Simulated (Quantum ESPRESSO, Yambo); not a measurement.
# Excitons of CsI (Pm-3m): kernels and approximations, part 3 of 3

Wanted: excitons and ε₂ of CsI (Pm-3m), with cost.

Quantum ESPRESSO 7.5 and Yambo 5.3.0; PBE and many-body steps on it, plane waves. Known limits of the many-body steps: not at the basis limit; bindings not settled in the k mesh.

So far. Step 9 (Finite momentum (q 3)): The lowest state lies at 5.202 eV.

**11. Kernel block larger than the screening**

Level of this step: Bethe-Salpeter equation on PBE with a scissors shift with spin-orbit coupling, plane waves, norm-conserving pseudopotentials (Yambo).

bse9.in reads:

```
optics
bss
bse
em1s
dipoles
rim_cut
RandQpts= 1000000
RandGvec= 1 RL
Chimod= "HARTREE"
BSKmod= "SEX"
BSEmod= "resonant"
BSSmod= "d"
BSENGexx= 30 Ry
BSENGBlk= 25 Ry
% BSEQptR
 1 | 1 |
%
% BSEBands
 23 | 31 |
%
% BEnRange
 0 | 9 | eV
%
% BDmRange
 0.1 | 0.1 | eV
%
BEnSteps= 181
% BLongDir
 1 | 0 | 0 |
%
% BndsRnXs
 1 | 66 |
%
NGsBlkXs= 5 Ry
% LongDrXs
 1 | 1 | 1 |
%
% KfnQP_E
 2.112 | 1.0 | 1.0 |
%
WRbsWF
```

Run with:

```sh
$ OMP_NUM_THREADS=1 mpirun -n 8 yambo -F bse9.in -J bse9,bse3_W -C bse9 > bse9.log
```

Log:

```text
 Yambo, version 5.3.0

 [02] CORE Variables Setup
 =========================

  [... cell, symmetries and grids as in the set-up ...]

  [02.05] Energies & Occupations
  ==============================

  [X] === General ===
  [X] Electronic Temperature                        :  0.000000  0.000000 [eV K]
  [X] Bosonic    Temperature                        :  0.000000  0.000000 [eV K]
  [X] Finite Temperature mode                       : no
  [X] El. density                                   :  0.27300E+24 [cm-3]
  [X] Fermi Level                                   :  4.390599 [eV]

  [X] === Gaps and Widths ===
  [X] Conduction Band Min                           :  3.639511 [eV]
  [X] Valence Band Max                              :  0.000000 [eV]
  [X] Filled Bands                                  :  26
  [X] Empty Bands                                   :   27  114
  [X] Direct Gap                                    :  3.639511 [eV]
  [X] Direct Gap localized at k                     :  1
  [X] Indirect Gap                                  :  3.639511 [eV]
  [X] Indirect Gap between kpts                     :  1  1
  [X] Last valence band width                       :  1.314723 [eV]
  [X] 1st conduction band width                     :  2.991021 [eV]

 [03] Transferred momenta grid and indexing
 ==========================================

 IBZ Q-points                                      :  10
 BZ  Q-points                                      :   64

 K/Q-points units:
 rlu = crystal or reduced units; cc = cartesian coordinates; iku = interal k-units

 Q [ 1]         [rlu]:  0.000000  0.000000  0.000000
 Q [ 2]         [rlu]:  0.000000  0.000000  0.250000
 Q [ 3]         [rlu]:  0.000000  0.000000 -0.500000
[...]
Eqp @ K [ 8]
[...]
Eqp @ K [ 9]
[...]
11.70288  11.70288  12.67983  12.67983  14.26929  14.26929  15.28127  15.28127
   15.28127  15.28127  15.32395  15.32395  15.73567  15.73567  15.73567  15.73567

 [06] Dipoles
 ============

  [06.01] Setup: observables and procedures
  =========================================

  [WARNING] [r,Vnl^pseudo] included in position and velocity dipoles.

  [WARNING] In case H contains other non local terms, these are neglected

 [07] Static Dielectric Matrix
 =============================

 [RD./bse3_W//ndb.em1s]----------------------------------------------------------
  Brillouin Zone Q/K grids (IBZ/BZ)                :   10   64   10   64
  RL vectors                                       :   8829 [WF]
  Coulomb cutoff potential                         : none
  Electronic Temperature                           :  0.000000 [K]
  Bosonic    Temperature                           :  0.000000 [K]
  Static diel. fun.  energies                      : Perdew, Burke & Ernzerhof(X)+Perdew, Burke & Ernzerhof(C)
  wavefunctions                                    : Perdew, Burke & Ernzerhof(X)+Perdew, Burke & Ernzerhof(C)
  Global Gauge                                     : length
  X matrix size                                    :  147
  X band range                                     :    1   66
  X e/h energy range                               : -1.000000 -1.000000 [eV]
  X Time ordering                                  : T
  X Hxc Kernel                                     : HARTREE
  X Drude frequency                                :  0.000000  0.000000
  X poles                                          :  100.0000 [o/o]
  RL vectors in the sum                            :   8829
  [r,Vnl] included                                 : yes
  Field direction                                  :  0.577350E-5  0.577350E-5  0.577350E-5
  BZ energy Double Grid                            : no
  BZ energy DbGd points                            : 0

[ERROR] STOP signal received while in[08.01.05.01] Screened interaction header I/O
[ERROR] Using screening with less G than Weh interaction
```

The run stopped with an error.

The program's words: [ERROR] STOP signal received while in[08.01.05.01] Screened interaction header I/O [ERROR] Using screening with less G than Weh interaction

The fault put into this input: kernel block larger than the screening.

**12. Empty states on the mesh, 6×6×6 mesh, 48 bands**

This step: Quantum ESPRESSO 7.5; DFT, PBE with spin-orbit coupling, plane waves, norm-conserving pseudopotentials.

pw.in reads:

```
&control
  calculation = 'nscf'
  prefix = 'x'
  outdir = 'o'
  pseudo_dir = 'pseudo'
/
&system
  ibrav = 0
  nat = 2
  ntyp = 2
  ecutwfc = 76.0
  nbnd = 48
  force_symmorphic = .true.
  noncolin = .true.
  lspinorb = .true.
/
&electrons
  conv_thr = 1e-9
  electron_maxstep = 80
  diago_full_acc = .true.
  diago_thr_init = 5e-6
/
ATOMIC_SPECIES
  Cs 132.91 Cs.upf
  I 126.9 I.upf
CELL_PARAMETERS angstrom
  4.5667000000 0.0000000000 0.0000000000
  0.0000000000 4.5667000000 0.0000000000
  0.0000000000 0.0000000000 4.5667000000
ATOMIC_POSITIONS crystal
  Cs 0.0000000000 0.0000000000 0.0000000000
  I 0.5000000000 0.5000000000 0.5000000000
K_POINTS automatic
  6 6 6 0 0 0
```

Run with:

```sh
$ OMP_NUM_THREADS=1 mpirun -n 8 pw.x -nk 4 -in pw.in > pw.out
```

Log:

```text
[banner, memory and clock lines left out]
Program PWSCF v.7.5 starts

     Atomic positions and unit cell read from directory:
     o/x.save/

     Message from routine setup:
     using ibrav=0 with symmetry is DISCOURAGED, use correct ibrav instead

     bravais-lattice index     =            0
     lattice parameter (alat)  =       8.6298  a.u.
     unit-cell volume          =     642.6937 (a.u.)^3
     number of atoms/cell      =            2
     number of atomic types    =            2
     number of electrons       =        26.00
[...]
-2.4258  -2.4258  -2.4258  -2.4258   3.3320   3.3320   4.3906   4.3906
[...]
k = 0.0000 0.0000 0.1667 (  7172 PWs)   bands (ev):

[...]
k = 0.0000 0.0000 0.3333 (  7140 PWs)   bands (ev):

[...]
11.6229  11.6229  11.8112  11.8112  11.9288  11.9289  12.3775  12.3775
    13.6481  13.6481  13.8553  13.8553  14.5981  14.5981  15.4316  15.4316

          k = 0.0000 0.0000-0.5000 (  7224 PWs)   bands (ev):

     [... further k-points ...]

     highest occupied, lowest unoccupied level (ev):     4.3906    8.0301

     XML data file, pseudopotentials, collected wavefunctions
```

Run time: 17 s. Hardware: 8 MPI ranks; peak memory 0.72 GiB.

This step gave:

* gap: 3.640 eV
* k of the valence top: 0, 0, 0
* k of the conduction bottom: 0, 0, 0
* least direct gap: 3.640 eV
* k points computed: 20
* lowest point of the top converged band, above the valence top: 10.53 eV

On this mesh the gap is 3.640 eV.

**13. Conversion and set-up**

This step: Yambo 5.3.0; conversion and set-up on PBE with spin-orbit coupling, plane waves, norm-conserving pseudopotentials.

Run with:

```sh
$ (cd o/x.save; p2y > p2y.log; mv SAVE ../..); yambo > setup.log
```

Log:

```text
 Yambo, version 5.3.0

 [02] CORE Variables Setup
 =========================

  [02.01] Unit cells
  ==================

  Cell kind             :  CUB
  Atoms in the cell     :  Cs  I
  number of Cs atoms    :  1
  number of I  atoms    :  1

  List of atomic masses
  Mass of Cs    :  132.9100
  Mass of I     :  126.9000

  List of atomic coordinates    : [cc]
  Cs1       :  0.000000  0.000000  0.000000  order 1
  I1       :  4.314906  4.314906  4.314906  order 2

  Alat factors          :  8.629812  8.629812  8.629812 [a.u.]
  Direct lattice volume :  642.6937 [a.u.]
[...]
K/Q-points units:
 rlu = crystal or reduced units; cc = cartesian coordinates; iku = interal k-units

 Q [ 1]         [rlu]:  0.000000  0.000000  0.000000
 Q [ 2]         [rlu]:  0.000000  0.000000  0.166667
 Q [ 3]         [rlu]:  0.000000  0.000000  0.333333
[...]
Q [ 8]         [rlu]:  0.000000  0.333333  0.333333
 Q [ 9]         [rlu]:  0.000000  0.333333 -0.500000
 Q [10]         [rlu]:  0.000000 -0.500000 -0.500000
     [... 8 further rows ...]
 Q [19]         [rlu]:  0.333333 -0.500000 -0.500000
 Q [20]         [rlu]: -0.500000 -0.500000 -0.500000

  [03.01] X indexes
  =================

   [03.01.01] Sigma indexes
   ========================

 [06] Game Over & Game summary
```

**14. k mesh (6×6×6)**

This step: Bethe-Salpeter equation on PBE with a scissors shift with spin-orbit coupling, plane waves, norm-conserving pseudopotentials.

bse11.in, as its differences from bse9.in of step 11:

```diff
@@ -13,3 +13,3 @@
 BSENGexx= 30 Ry
-BSENGBlk= 25 Ry
+BSENGBlk= 4 Ry
 % BSEQptR
@@ -18,3 +18,3 @@
 % BSEBands
- 23 | 31 |
+ 23 | 32 |
 %
@@ -31,5 +31,5 @@
 % BndsRnXs
- 1 | 66 |
+ 1 | 48 |
 %
-NGsBlkXs= 5 Ry
+NGsBlkXs= 4 Ry
 % LongDrXs
```

Run with:

```sh
$ OMP_NUM_THREADS=1 mpirun -n 8 yambo -F bse11.in -J bse11 -C bse11 > bse11.log
```

Log:

```text
 Yambo, version 5.3.0

 [02] CORE Variables Setup
 =========================

  [... cell, symmetries and grids as in the set-up ...]

  [02.05] Energies & Occupations
  ==============================

  [X] === General ===
  [X] Electronic Temperature                        :  0.000000  0.000000 [eV K]
  [X] Bosonic    Temperature                        :  0.000000  0.000000 [eV K]
  [X] Finite Temperature mode                       : no
  [X] El. density                                   :  0.27300E+24 [cm-3]
[...]
==========================================================

   [BSE] Exchange components :  1839
   [BSE] Correlation components :    93   365

    [08.01.05.01] Screened interaction header I/O
    =============================================

    [08.01.05.02] Main kernel loop
    ==============================

    [08.01.05.03] Wave-Function Phases
    ==================================

    [BSE] WF phases found       :  23.93750 [o/o]

   [08.01.06] BSE solver(s) @q1
   ============================

   [SLK-Digonalization]  Pools        :  2
   [SLK-Digonalization]  BLACS grid   :  2  2

   [08.01.07] Diago Solver @q1
   ===========================

 [11] Game Over & Game summary
```

This step gave:

```
transitions in the window                                      : 5184
direct gap of the transition levels                            : 5.752 eV
lowest state                                                   : 5.229 eV
first strong exciton (over a fiftieth of the strongest listed) : 5.252 eV
binding of the lowest state below the direct gap               : 0.5226 eV
Coulomb term of one mesh cell                                  : 0.4881 eV
```

The binding is 1.1 times the screened Coulomb term of one mesh cell (0.49 eV), so it is not shown settled.

The lowest state lies at 5.229 eV, 0.523 eV under the direct gap.

The ε₂ has structure finer than the step of the table below, so its rows give means over 0.25 eV, whole bins alone (the curve runs from 0 to 9 eV). Peaks (eV: height): BSE 5.250: 3.39, 5.750: 5.68, 6.400: 5.91, 7.350: 3.65; no electron-hole interaction 7.550: 5.30, 8.000: 7.02.

Field along x; broadening 0.1 eV; transition window only. Limits: finite bands, cutoff and mesh; exciton not shown settled in the k mesh. Table of ε₂ by photon energy; means over each step:

| photon energy (eV) | BSE | no electron-hole interaction |
| --- | --- | --- |
| 0.25 | 0.00895 | 0.00594 |
| 0.50 | 0.00975 | 0.00637 |
| 0.75 | 0.0107 | 0.00684 |
| 1.00 | 0.0117 | 0.00737 |
| 1.25 | 0.0130 | 0.00796 |
| 1.50 | 0.0144 | 0.00863 |
| 1.75 | 0.0161 | 0.00939 |
| 2.00 | 0.0181 | 0.0103 |
| 2.25 | 0.0206 | 0.0113 |
| 2.50 | 0.0236 | 0.0124 |
| 2.75 | 0.0273 | 0.0137 |
| 3.00 | 0.0321 | 0.0153 |
| 3.25 | 0.0383 | 0.0172 |
| 3.50 | 0.0466 | 0.0195 |
| 3.75 | 0.0583 | 0.0223 |
| 4.00 | 0.0756 | 0.0258 |
| 4.25 | 0.103 | 0.0303 |
| 4.50 | 0.154 | 0.0362 |
| 4.75 | 0.269 | 0.0444 |
| 5.00 | 0.742 | 0.0568 |
| 5.25 | 2.68 | 0.0788 |
| 5.50 | 3.22 | 0.145 |
| 5.75 | 4.50 | 0.369 |
| 6.00 | 3.16 | 0.394 |
| 6.25 | 4.68 | 0.866 |
| 6.50 | 4.46 | 1.19 |
| 6.75 | 3.40 | 1.86 |
| 7.00 | 2.15 | 2.27 |
| 7.25 | 2.79 | 3.76 |
| 7.50 | 2.54 | 4.94 |
| 7.75 | 1.74 | 4.05 |
| 8.00 | 1.66 | 6.20 |
| 8.25 | 1.08 | 3.87 |
| 8.50 | 0.733 | 3.54 |
| 8.75 | 0.389 | 2.37 |

The window of bands is narrower than in the first exciton run, so this row is not like for like with it.

**15. The runs together**

| run | mesh | transitions | broadening (eV) | direct gap (eV) | lowest state (eV) | binding (eV) | mesh cell's term (eV) | tallest peak (eV) | height |
| --- | --- | --- | --- | --- | --- | --- | --- | --- | --- |
| excitons | 4×4×4 | 4608 | 0.1 | 5.752 | 5.031 | 0.721 | 0.717 | 6.00 | 8.21 |
| levels from G0W0 | 4×4×4 | 2304 | 0.1 | 5.751 | 5.061 | 0.690 | 0.717 | 6.20 | 8.51 |
| beyond Tamm-Dancoff | 4×4×4 | 1536 | 0.1 | 5.752 | 5.049 | 0.703 | 0.717 | 5.95 | 7.11 |
| finite momentum (q 2) | 4×4×4 | 1536 | 0.1 | - | 5.125 | - | - | 6.75 | 3.74 |
| finite momentum (q 3) | 4×4×4 | 1536 | 0.1 | - | 5.202 | - | - | 7.45 | 1.55 |
| RPA with local fields (no direct term) | 4×4×4 | 4608 | 0.1 | 5.752 | - | - | - | - | - |
| k mesh (6×6×6) | 6×6×6 | 5184 | 0.1 | 5.752 | 5.229 | 0.523 | 0.488 | 6.40 | 5.91 |

**16. Outcome**

| Quantity | Value |
| --- | --- |
| excitons | lowest state 5.031 eV (not settled in the k mesh) |
| levels from G0W0 | lowest state 5.061 eV (not settled in the k mesh) |
| beyond Tamm-Dancoff | lowest state 5.049 eV (not settled in the k mesh) |
| finite momentum (q 2) | lowest state 5.125 eV (not settled in the k mesh) |
| finite momentum (q 3) | lowest state 5.202 eV (not settled in the k mesh) |
| RPA with local fields (no direct term) | - |
| k mesh (6×6×6) | lowest state 5.229 eV (not settled in the k mesh) |

In words: On the 4×4×4 mesh the lowest exciton lies at 5.031 eV, 0.721 eV below the direct gap; one cell of the mesh carries a screened Coulomb term of 0.72 eV, so this binding is not shown settled. That state is dark or weak; the first strong one lies at 5.060 eV. Bindings below are those of the lowest state. Levels from G0W0, against «excitons (4×4×4)»: the lowest state moves by +0.031 eV (keys changed: BSEBands, BEnRange, BEnSteps, KfnQP_E and the band window). Beyond Tamm-Dancoff, against «excitons (4×4×4)»: the lowest state moves by +0.018 eV (keys changed: BSEBands, BSEmod, BEnRange, BEnSteps and the band window). Finite momentum (q 2), against «excitons (4×4×4)»: the lowest state moves by +0.094 eV (keys changed: BSEBands, BSEQptR, BEnRange, BEnSteps and the band window). Finite momentum (q 3), against «excitons (4×4×4)»: the lowest state moves by +0.171 eV (keys changed: BSEBands, BSEQptR, BEnRange, BEnSteps and the band window). RPA with local fields (no direct term), against «excitons (4×4×4)»: the curve's highest value lies at the end of the range, so no peak is compared. k mesh (6×6×6), against «excitons (4×4×4)»: the lowest state moves by +0.198 eV (keys changed: BndsRnXs, NGsBlkXs, BSEBands, BSENGBlk, BEnRange, BEnSteps, the mesh and the band window). A rigid shift treats all transitions alike. In the G0W0 table the openings from the upper filled bands to the empty bands at the same k run from +2.11 to +2.99 eV (median +2.46), where the shift is +2.11 eV, so peaks stand off by such differences. Lines within a few meV of each other can be one level split by numerical noise, or distinct levels. Screening is static and electronic alone, and only transitions inside the band window count.

[Paths, hosts, dates, memory and timing lines, banners, echoed tables and standing remarks are left out of the program output.]

[Logs are printed without paths, hosts, clocks, repeated set-up lines and the standing remarks that a program may print on its own settings, such as how far it seeks lower states.]

[Runs of the session that timed out or met a known fault of the program may be left out.]

[Hosts, paths, dates, database ids (printed as entryN), source tags and the programs' standing remarks are cut or masked in the printed files.]
